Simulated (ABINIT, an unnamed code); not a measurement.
Planning a run of ABINIT 10.8.3.22 (patched build) on BeS (F-43m). The input:

```
acell 3*1.0 Angstrom
rprim 
  0.000000000000 2.425000000000 2.425000000000
  2.425000000000 -0.000000000000 2.425000000000
  2.425000000000 2.425000000000 -0.000000000000
ntypat 2
znucl 4 16
natom 2
typat 1 2
xred 
  0.000000000000 0.000000000000 0.000000000000
  0.250000000000 0.250000000000 0.250000000000
pp_dirpath "pseudos"
pseudos "Be.upf, S.upf"
ecut 38
ngkpt 4 4 4
nshiftk 1
shiftk 0 0 0
kptopt 1
chksymbreak 0
istwfk *1
occopt 1
irdwfk 1
optdriver 99
bs_calctype 1
mbpt_sciss 1.258 eV
bs_loband 3
nband 9
bs_exchange_term 1
bs_coulomb_term 11
bs_coupling 0
bs_algorithm 1
bs_freq_mesh 0 13 0.1 eV
zcut 0.15 eV
ecuteps 4
ecutwfn 19
inclvkb 2
irdscr 1
indata_prefix "in"
outdata_prefix "out"
tmpdata_prefix "tmp"
```

The database entry behind the starting cell differs from later determinations by our own check (0.1 to 0.3 % short, probably kX units), so it need not match the best structure at ambient conditions.

```sh
abinit run.abi > log
```

Q: How long will it take on 1 MPI rank of Arm Neoverse V1, shared host, and how much memory?

It took 26 s; on shared hardware allow 13 s to 52 s. Peak host memory was 0.07 GiB.

The kernel grows as the square of the matrix size, and full diagonalisation as its cube.

[Paths, hosts, dates, memory and timing lines, banners, echoed tables and standing remarks are left out of the program output.]

[Logs are printed without paths, hosts, clocks, repeated set-up lines and the standing remarks that a program may print on its own settings, such as how far it seeks lower states.]

[Runs of the session that timed out or met a known fault of the program may be left out.]

[Hosts, paths, dates, database ids (printed as entryN), source tags and the programs' standing remarks are cut or masked in the printed files.]

[G0W0 gaps are taken among the corrected bands and points alone; a level outside them can change the order at an edge.]

[Where the unnamed code stands beside ABINIT at settings called matched, ABINIT's density can come from a denser mesh and the files from another edition; pairs whose starting gaps differed by over 0.03 eV were left out, so agreement reads better than it is.]
